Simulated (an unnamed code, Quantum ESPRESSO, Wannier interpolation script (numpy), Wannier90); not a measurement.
# OsRu: spin Hall conductivity from Wannier functions, part 2 of 2

How well does OsRu turn a charge current into a spin current?

unnamed code; PBE, plane waves, spinors with spin–orbit coupling; Wannier interpolation.

So far. Step 2 (The state with spin–orbit coupling): The run, held to time reversal, converged; its Fermi energy lies at 24.96 eV on this program's zero. Step 3 (Wannier functions): The run wrote the overlaps, projections and energies for the next step.

### 4. Sums over the zone

Level of this step: Wannier interpolation of PBE plane-wave DFT on spinors with spin-orbit coupling, norm-conserving fully relativistic potentials; rigid bands, intrinsic parts (Wannier interpolation script (numpy)).

Now the model is summed over the zone. Several meshes show the convergence; the finer ones use the symmetry of the state to skip equivalent points.

A script picks the subspace from the projections, lowers the spread by a short descent, and takes spin and orbital operators from the orthonormalised projections. Pairs of states closer than 0.02 eV are damped in the spin and orbital sums (the key broadening serves the optics alone). Meshes are rounded to multiples of the Wannier mesh, and the results are averaged over the point group, which imposes its zeros and equalities. The tops of the windows are set anew from the energies on the Wannier mesh. 

The input, berry.in:

```
seed = w
model = projections
fermi_energy = 24.96276
temperature = 300
threads = 2
electrons = 16
meshes = 24 24 12  54 54 27  78 78 39
reduce_mesh = true
outer_window = 14.99 67.99
frozen_window = 14.99 27.96
subspace_iterations = 15
spread_steps = 150
start = atomic
broadening = 0.2
plane = -0.0 -0.5 -0.5  0 1 0  0 0 1
plane_points = 61
node_window = 0.2
node_mesh = 14
bands_file = bands.tsv
path = 0 0 0  0.5 0 0  0.33333333 0.33333333 0  0 0 0  0 0 0.5  0.5 0 0.5
check_window = 1.5
```

Run with:

```sh
python berry.py berry.in
```

Log:

```text
Wannier interpolation of Berry-phase quantities

 bands 88, functions 36, k-points 108 (6 6 3), neighbours 8
 states in the outer window: 64 to 71; frozen: 20 to 24
 subspace: Omega_I = 30.4938 A^2 after 15 iterations; least singular value of the projections 3.61e-02; spread descent 150 steps; share on the trial orbitals 0.9863
 total spread 39.7868 A^2
   n      centre (A)                     spread (A^2)
   1    0.5270    2.0621    0.2068     1.2479
   2   -0.5211    2.0660    0.2080     1.2487
   3    0.0498    1.8589   -0.4870     1.1813
   4   -0.0502    1.8594   -0.4865     1.1752
   5   -0.6487    1.9741    0.1390     1.2625
   6    0.6542    1.9672    0.1386     1.2659
[...]
sums are averaged over 24 operations of the point group (12 with time reversal)
 Fermi level of the model for 16 electrons at 300 K: 24.8908 eV (-72 meV from the typed one)

 bands on the path within 1.5 eV of the Fermi level: miss against the run's own, r.m.s. 23.1 meV, largest 194 meV (835 levels)
 model ready after 32 s

 anomalous Hall conductivity at the Fermi level (S/cm)
   mesh            T = 0: yz          zx          xy    |  T: yz          zx          xy       seconds   points summed
   24   24   12          0.0         0.0         0.0  |         0.0         0.0         0.0       9.3      6912
   54   54   27          0.0         0.0         0.0  |         0.0         0.0         0.0       8.3      6480
   78   78   39          0.0         0.0         0.0  |         0.0         0.0         0.0      20.0     15876
 mesh 24 24 12: spin Hall z:xy x:yz y:zx    -188.2      77.6    -298.5; orbital    5967.7    7287.4    5837.9; Nernst   0.000   0.000   0.000
 mesh 54 54 27: spin Hall z:xy x:yz y:zx    -109.9     115.2    -157.8; orbital    5812.5    7620.7    5790.2; Nernst   0.000   0.000   0.000
 mesh 78 78 39: spin Hall z:xy x:yz y:zx    -141.8     214.6    -302.5; orbital    5820.0    7245.0    5851.4; Nernst   0.000   0.000   0.000
 largest part removed by the averaging on the shifted mesh 24 24 12 (noise of model and mesh): ahc 29, shc 104, ohc 54

 at the Fermi level, T = 300 K: states below 15.998, density of states 1.430 /eV a cell
[...]
plasma energies xx yy zz (eV):    7.810    7.810    8.859
[...]
spin Hall conductivity ((hbar/e) S/cm); rows current, columns field
   x         0.0        0.0        0.0
             0.0        0.0      214.6
             0.0      302.5        0.0
   y         0.0        0.0     -214.6
             0.0        0.0        0.0
          -302.5        0.0        0.0
   z         0.0     -141.8        0.0
           141.8        0.0        0.0
             0.0        0.0        0.0
 orbital (atom-centred) Hall conductivity ((hbar/e) S/cm); rows current, columns field
   x         0.0        0.0        0.0
             0.0        0.0     7245.0
             0.0    -5851.4        0.0
   y         0.0        0.0    -7245.0
             0.0        0.0        0.0
          5851.4        0.0        0.0
   z         0.0     5820.0        0.0
         -5820.0        0.0        0.0
             0.0        0.0        0.0
[...]
curvature map on 61 x 61 points: largest |Omega| x y z (A^2)      112.2      159.2      144.9

 touching points of neighbouring bands within 0.2 eV: 11 found (5 s; the search isn't exhaustive)
    k (fractional)              lower band  E-EF (eV)  Chern number
   0.4439   0.4472  -0.3335       15       0.190 line or unresolved
   0.3777  -0.0008  -0.3448       15      -0.108 line or unresolved
   0.3070   0.0760  -0.0190       15       0.192 line or unresolved
  -0.0067   0.0407   0.4022       18       0.154 line or unresolved
  -0.1122  -0.4459   0.3370       15       0.160 line or unresolved
  -0.4370  -0.1259  -0.3530       15       0.033 line or unresolved
  -0.1368  -0.4324  -0.3673       15      -0.070 line or unresolved
   0.1181   0.4413   0.3442       15       0.107 line or unresolved
  -0.4404  -0.4454  -0.3433       15       0.127 line or unresolved
  -0.3519   0.2784   0.0335       15      -0.188 line or unresolved
   0.4393   0.1229  -0.3521       15       0.048 line or unresolved

 done after 80 s
```

The job ended after 81 s (2 threads of Arm Neoverse V2, shared host; peak memory 0.55 GiB; 2 min of CPU time).

Counting electrons on the dense mesh moves the Fermi energy by -72 meV from the typed one; the mesh and smearing of the self-consistent run and the miss of the model all enter. All sums of the script use the moved value.

The model follows the run's bands within 1.5 eV of the Fermi energy to 23 meV r.m.s. and 194 meV at worst, inside the 50 and 400 meV that were set as limits.

Wannier model against the run's bands. Electronic bands along the path, in eV, zero at the Fermi level of the self-consistent run; # counts the bands kept:

| point | #13 | #14 | #15 | #16 | #17 | #18 | #19 | #20 |
| --- | --- | --- | --- | --- | --- | --- | --- | --- |
| Γ | -1.86 | -1.86 | -1.62 | -1.62 | -1.38 | -1.38 | 0.49 | 0.49 |
| 0.47 of the way | -1.80 | -1.79 | -1.26 | -1.26 | -0.93 | -0.92 | -0.52 | -0.50 |
| M | -1.72 | -1.72 | 1.31 | 1.31 | 2.11 | 2.11 | 2.56 | 2.56 |
| 0.47 of the way | -1.64 | -1.60 | 1.21 | 1.22 | 1.62 | 1.71 | 2.00 | 2.03 |
| K | -1.30 | -1.23 | 0.80 | 1.07 | 1.18 | 1.38 | 1.70 | 1.75 |
| 0.47 of the way | -1.91 | -1.77 | -0.86 | -0.82 | 0.08 | 0.14 | 1.13 | 1.16 |
| Γ | -1.86 | -1.86 | -1.62 | -1.62 | -1.38 | -1.38 | 0.49 | 0.49 |
| 0.53 of the way | -2.36 | -2.35 | -1.66 | -1.62 | -0.67 | -0.66 | -0.64 | -0.46 |
| A | -2.87 | -2.87 | -2.77 | -2.76 | 0.32 | 0.33 | 0.42 | 0.42 |
| 0.53 of the way | -1.73 | -1.72 | -1.60 | -1.59 | 0.58 | 0.59 | 0.76 | 0.77 |
| L | -0.14 | -0.14 | 0.30 | 0.31 | 1.42 | 1.42 | 2.39 | 2.39 |

The same for DFT:

| point | #13 | #14 | #15 | #16 | #17 | #18 | #19 | #20 |
| --- | --- | --- | --- | --- | --- | --- | --- | --- |
| Γ | -1.86 | -1.86 | -1.62 | -1.62 | -1.38 | -1.38 | 0.49 | 0.49 |
| M | -1.72 | -1.72 | 1.31 | 1.31 | 2.11 | 2.11 | 2.56 | 2.56 |
| K | -1.30 | -1.23 | 0.80 | 1.07 | 1.18 | 1.38 | 1.70 | 1.75 |
| Γ | -1.86 | -1.86 | -1.62 | -1.62 | -1.38 | -1.38 | 0.49 | 0.49 |
| A | -2.88 | -2.88 | -2.82 | -2.82 | 0.33 | 0.33 | 0.42 | 0.42 |
| L | -0.16 | -0.16 | 0.28 | 0.28 | 1.43 | 1.43 | 2.39 | 2.39 |

On the meshes from coarse to fine the spin Hall component z:xy at 300 K reads -188, -110 and -142 (hbar/e) S/cm. The last step changes it by about 22 %, so the sum is not converged.

T = 300 K, mesh [78, 78, 39]. Table of spin Hall conductivity by shift of the Fermi energy, zero at the neutral filling; values in (hbar/e) S/cm:

| shift of the Fermi energy (eV) | z:xy | x:yz | y:zx |
| --- | --- | --- | --- |
| -1.50 | -522 | 228 | -1025 |
| -1.35 | -458 | 361 | -772 |
| -1.20 | -424 | 625 | -704 |
| -1.05 | -345 | 963 | -693 |
| -0.95 | -420 | 882 | -679 |
| -0.80 | -488 | 581 | -627 |
| -0.65 | -458 | 274 | -365 |
| -0.50 | -402 | 17 | -427 |
| -0.35 | -357 | -93.4 | -410 |
| -0.20 | -263 | -46.2 | -420 |
| -0.05 | -160 | 141 | -285 |
| 0.00 | -142 | 215 | -302 |
| 0.05 | -119 | 180 | -210 |
| 0.20 | -78.7 | 205 | -173 |
| 0.35 | -43.6 | 127 | 26.6 |
| 0.50 | 31.8 | -61.7 | -79.8 |
| 0.65 | 105 | -317 | -258 |
| 0.80 | 200 | -843 | -838 |
| 0.95 | 263 | -1506 | -821 |
| 1.05 | 391 | -1857 | -484 |
| 1.20 | 744 | -1870 | -121 |
| 1.35 | 1060 | -1442 | -166 |
| 1.50 | 1507 | -479 | -165 |

Sign(Ω) log10(1 + |Ω|/Å²), Ω along x of the filled states over k along [0.0, 1.0, 0.0] and k along [0.0, 0.0, 1.0].

Ten even steps from '0' (-1.10) to '9' (1.10), each cell a mean:
```
405555554444444444445554555576
645666555444443334445555566666
666776655433323322334555677666
556777654333222222233456777655
445478744443333333334457874544
445569834444333333344437854544
455569935444433334444537855555
555558945544444444444559955555
555558855544556655444559855555
555557755554566455545558755555
555556555544456355554556644445
445553354444446445544443344444
444442144444445434544442244444
444441044455443345554451144444
444440044555555555554450144444
444441254555566665555462034444
554441265555666666555561034455
554521255566666666655551125455
443222345667777777766543222344
333223444566775566665443322333
333334444455566655554444333454
324444444455555555555444444495
```
Columns: k along [0.0, 1.0, 0.0] from -0.5 to 0.5; rows upwards: k along [0.0, 0.0, 1.0] from -0.5 to 0.5.

Touching points found near the Fermi energy:

| k1 | k2 | k3 | lower band of the model | E - EF (eV) | Chern number (0: line or unresolved) |
| --- | --- | --- | --- | --- | --- |
| 0.4439 | 0.4472 | -0.3335 | 15 | 0.19 | 0 |
| 0.3777 | -8.00e-4 | -0.3448 | 15 | -0.108 | 0 |
| 0.307 | 0.076 | -0.019 | 15 | 0.192 | 0 |
| -0.0067 | 0.0407 | 0.4022 | 18 | 0.154 | 0 |
| -0.1122 | -0.4459 | 0.337 | 15 | 0.16 | 0 |
| -0.437 | -0.1259 | -0.353 | 15 | 0.033 | 0 |
| -0.1368 | -0.4324 | -0.3673 | 15 | -0.07 | 0 |
| 0.1181 | 0.4413 | 0.3442 | 15 | 0.107 | 0 |
| -0.4404 | -0.4454 | -0.3433 | 15 | 0.127 | 0 |
| -0.3519 | 0.2784 | 0.0335 | 15 | -0.188 | 0 |
| 0.4393 | 0.1229 | -0.3521 | 15 | 0.048 | 0 |

Lorentzian half width 0.2 eV; sound only where both levels lie in the frozen window. The interband conductivity by photon energy:

| photon energy (eV) | Re xx = Re yy (S/cm) | Re zz (S/cm) |
| --- | --- | --- |
| 0.0000 | 1967 | 2498 |
| 0.2500 | 2231 | 2951 |
| 0.5000 | 2573 | 3825 |
| 0.7500 | 2775 | 5444 |
| 1.0000 | 3127 | 6825 |
| 1.2500 | 3834 | 7171 |
| 1.5000 | 5318 | 6915 |
| 1.7500 | 7445 | 7836 |
| 2.0000 | 10809 | 10082 |
| 2.2500 | 14277 | 12443 |
| 2.5000 | 16102 | 12964 |
| 2.7500 | 15430 | 11773 |
| 3.0000 | 13933 | 10627 |
| 3.2500 | 13394 | 10360 |
| 3.5000 | 13714 | 10598 |
| 3.7500 | 13889 | 10888 |
| 4.0000 | 12142 | 10993 |
| 4.2500 | 10362 | 11130 |
| 4.5000 | 8948 | 11452 |
| 4.7500 | 7896 | 9911 |
| 5.0000 | 7423 | 7858 |
| 5.2500 | 7065 | 6624 |
| 5.5000 | 6484 | 5925 |
| 5.7500 | 5664 | 5344 |
| 6.0000 | 5004 | 4898 |

### 5. A changed input

The frozen window is ended under the Fermi energy on purpose, to show what it protects.

The input, berry.in:

```
seed = w
model = projections
fermi_energy = 24.96276
temperature = 300
threads = 2
electrons = 16
meshes = 24 24 12  54 54 27
reduce_mesh = true
outer_window = 14.99 67.99
subspace_iterations = 15
spread_steps = 150
start = atomic
broadening = 0.2
frozen_window = 14.99 24.46
bands_file = bands.tsv
path = 0 0 0  0.5 0 0  0.33333333 0.33333333 0  0 0 0  0 0 0.5  0.5 0 0.5
check_window = 1.5
```

Run with:

```sh
python berry.py berry.in
```

Log:

```text
Wannier interpolation of Berry-phase quantities

 bands 88, functions 36, k-points 108 (6 6 3), neighbours 8
 states in the outer window: 64 to 71; frozen: 12 to 20
 subspace: Omega_I = 30.3813 A^2 after 15 iterations; least singular value of the projections 3.61e-02; spread descent 150 steps; share on the trial orbitals 0.9860
 total spread 39.6549 A^2
   n      centre (A)                     spread (A^2)
   1    0.4433    2.0922    0.2106     1.2092
   2   -0.4410    2.0928    0.2101     1.2125
   3    0.0561    1.8598   -0.4939     1.1853
   4   -0.0557    1.8600   -0.4944     1.1762
   5   -0.6761    1.9356    0.1298     1.2599
   6    0.6783    1.9316    0.1318     1.2617
[...]
sums are averaged over 24 operations of the point group (12 with time reversal)
 Fermi level of the model for 16 electrons at 300 K: 24.9314 eV (-31 meV from the typed one)

 bands on the path within 1.5 eV of the Fermi level: miss against the run's own, r.m.s. 43.7 meV, largest 167 meV (830 levels)
 model ready after 28 s

 anomalous Hall conductivity at the Fermi level (S/cm)
   mesh            T = 0: yz          zx          xy    |  T: yz          zx          xy       seconds   points summed
   24   24   12          0.0         0.0         0.0  |         0.0         0.0         0.0       8.8      6912
   54   54   27          0.0         0.0         0.0  |         0.0         0.0         0.0       8.2      6480
 mesh 24 24 12: spin Hall z:xy x:yz y:zx    -179.5     109.9    -362.8; orbital    5889.4    7123.8    5823.9; Nernst   0.000   0.000   0.000
 mesh 54 54 27: spin Hall z:xy x:yz y:zx    -121.2     150.2    -137.4; orbital    5767.7    7293.0    5747.1; Nernst   0.000   0.000   0.000
 largest part removed by the averaging on the shifted mesh 24 24 12 (noise of model and mesh): ahc 13, shc 105, ohc 59

 at the Fermi level, T = 300 K: states below 16.017, density of states 1.390 /eV a cell
[...]
plasma energies xx yy zz (eV):    7.841    7.841    8.860
[...]
spin Hall conductivity ((hbar/e) S/cm); rows current, columns field
   x         0.0        0.0        0.0
             0.0        0.0      150.2
             0.0      137.4        0.0
   y         0.0        0.0     -150.2
             0.0        0.0        0.0
          -137.4        0.0        0.0
   z         0.0     -121.2        0.0
           121.2        0.0        0.0
             0.0        0.0        0.0
 orbital (atom-centred) Hall conductivity ((hbar/e) S/cm); rows current, columns field
   x         0.0        0.0        0.0
             0.0        0.0     7293.0
             0.0    -5747.1        0.0
   y         0.0        0.0    -7293.0
             0.0        0.0        0.0
          5747.1        0.0        0.0
   z         0.0     5767.7        0.0
         -5767.7        0.0        0.0
             0.0        0.0        0.0
[...]
done after 45 s
```

The job ended after 45 s (2 threads; peak memory 0.55 GiB).

This step gave:

```
gauge-invariant spread                             : 30.38 Å²
miss along the path near the Fermi energy, r.m.s.  : 0.04370 eV
miss along the path near the Fermi energy, largest : 0.1672 eV
total spread                                       : 39.65 Å²
```

The miss along the path goes from 23 to 44 meV r.m.s. This model isn't held to the run's states at the Fermi energy, so its sums don't count.

### 6. Another try

One choice of the model is changed to see whether the results hang on it: a narrow outer window.

Changes to berry.in since step 5:

```diff
@@ -8,3 +8,3 @@
 reduce_mesh = true
-outer_window = 14.99 67.99
+frozen_window = 14.99 27.96
 subspace_iterations = 15
@@ -13,3 +13,3 @@
 broadening = 0.2
-frozen_window = 14.99 24.46
+outer_window = 14.99 47.55
 bands_file = bands.tsv
```

Run with:

```sh
python berry.py berry.in
```

Log:

```text
Wannier interpolation of Berry-phase quantities

 bands 88, functions 36, k-points 108 (6 6 3), neighbours 8
 states in the outer window: 38 to 40; frozen: 20 to 24
 subspace: Omega_I = 42.8942 A^2 after 15 iterations; least singular value of the projections 3.86e-13; spread descent 150 steps; share on the trial orbitals 0.9814
 total spread 77.3183 A^2
   n      centre (A)                     spread (A^2)
   1   -0.0429    1.6686    0.0026     2.4443
   2   -0.0068    1.5560   -0.0160     2.4411
   3    0.0018    1.5743   -0.0008     4.4566
   4    0.0020    1.5896    0.0257     4.5194
   5    0.0543    1.7065    0.0097     4.5318
   6    0.0276    1.7269    0.0075     4.4979
[...]
sums are averaged over 24 operations of the point group (12 with time reversal)
 Fermi level of the model for 16 electrons at 300 K: 24.8997 eV (-63 meV from the typed one)

 bands on the path within 1.5 eV of the Fermi level: miss against the run's own, r.m.s. 31.5 meV, largest 159 meV (833 levels)
 model ready after 27 s

 anomalous Hall conductivity at the Fermi level (S/cm)
   mesh            T = 0: yz          zx          xy    |  T: yz          zx          xy       seconds   points summed
   24   24   12          0.0         0.0         0.0  |         0.0         0.0         0.0       8.8      6912
   54   54   27          0.0         0.0         0.0  |         0.0         0.0         0.0       8.2      6480
 mesh 24 24 12: spin Hall z:xy x:yz y:zx    -402.8     -50.5    -297.4; orbital    6195.9    7427.1    6119.9; Nernst   0.000   0.000   0.000
 mesh 54 54 27: spin Hall z:xy x:yz y:zx    -273.9     -26.7    -202.3; orbital    6012.4    7704.8    6057.9; Nernst   0.000   0.000   0.000
 largest part removed by the averaging on the shifted mesh 24 24 12 (noise of model and mesh): ahc 51, shc 145, ohc 108

 at the Fermi level, T = 300 K: states below 16.011, density of states 1.416 /eV a cell
[...]
plasma energies xx yy zz (eV):    7.858    7.858    8.866
[...]
spin Hall conductivity ((hbar/e) S/cm); rows current, columns field
   x         0.0        0.0        0.0
             0.0        0.0      -26.7
             0.0      202.3        0.0
   y         0.0        0.0       26.7
             0.0        0.0        0.0
          -202.3        0.0        0.0
   z         0.0     -273.9        0.0
           273.9        0.0        0.0
             0.0        0.0        0.0
 orbital (atom-centred) Hall conductivity ((hbar/e) S/cm); rows current, columns field
   x         0.0        0.0        0.0
             0.0        0.0     7704.8
             0.0    -6057.9        0.0
   y         0.0        0.0    -7704.8
             0.0        0.0        0.0
          6057.9        0.0        0.0
   z         0.0     6012.4        0.0
         -6012.4        0.0        0.0
             0.0        0.0        0.0
[...]
done after 44 s
```

Elapsed: 44 s, on 2 threads; peak memory 0.55 GiB.

Read from the output:

| Quantity | Value |
| --- | --- |
| gauge-invariant spread | 42.89 Å² |
| miss along the path near the Fermi energy, r.m.s. | 0.03145 eV |
| miss along the path near the Fermi energy, largest | 0.1593 eV |
| total spread | 77.32 Å² |

On the same mesh the spin Hall value goes from -110 to -274 (hbar/e) S/cm, a change of 149 %, on a mesh that isn't converged, so noise and choice aren't told apart.

### 7. Summary of results

```
spin Hall conductivity z:xy (spin:current,field) at 300 K                       : -142 (hbar/e) S/cm
orbital Hall conductivity z:xy at 300 K, atom-centred L of all projected shells : 5820 (hbar/e) S/cm
Wannier functions                                                               : 36, miss along the path 23 meV r.m.s. near the Fermi energy
```

**Reading.** The spin Hall conductivity z:xy is -142 (hbar/e) S/cm (in doubt, see below). Within ±1.0 eV this spin Hall component is largest in size, about -492, with the Fermi energy shifted by -0.85 eV, and it changes sign in that range; away from zero shift the mesh wasn't checked. The largest component of the tensor is another one, x:zy with 302 on the last mesh and 158 on the one before. In doubt: the spin Hall value (not converged in the mesh; on the coarsest mesh the averaging over the point group removed a part that isn't small against it). The curvature on the map reaches about 112 Å². Only the intrinsic part is computed; wherever there are carriers, scattering adds side-jump and skew parts of either sign. The cell comes from a database of computed structures and need not be a phase that has been made.

[Logs and program files are shortened in this print: banners, set-up blocks, solver, clock and traceback lines can be left out without a mark of their own.]

[Logs are printed without paths, hosts, clocks, repeated set-up lines and the standing remarks that a program may print on its own settings, such as how far it seeks lower states.]

[Hosts, paths, dates, database ids (printed as entryN), source tags and the programs' standing remarks are cut or masked in the printed files.]

[Where a cell is said to come from a database of computed structures, the database is the Materials Project.]

[Lattice constants of own cells that a recipe calls measured were typed without a cited source.]

[This study's Quantum ESPRESSO runs used version 7.5.]
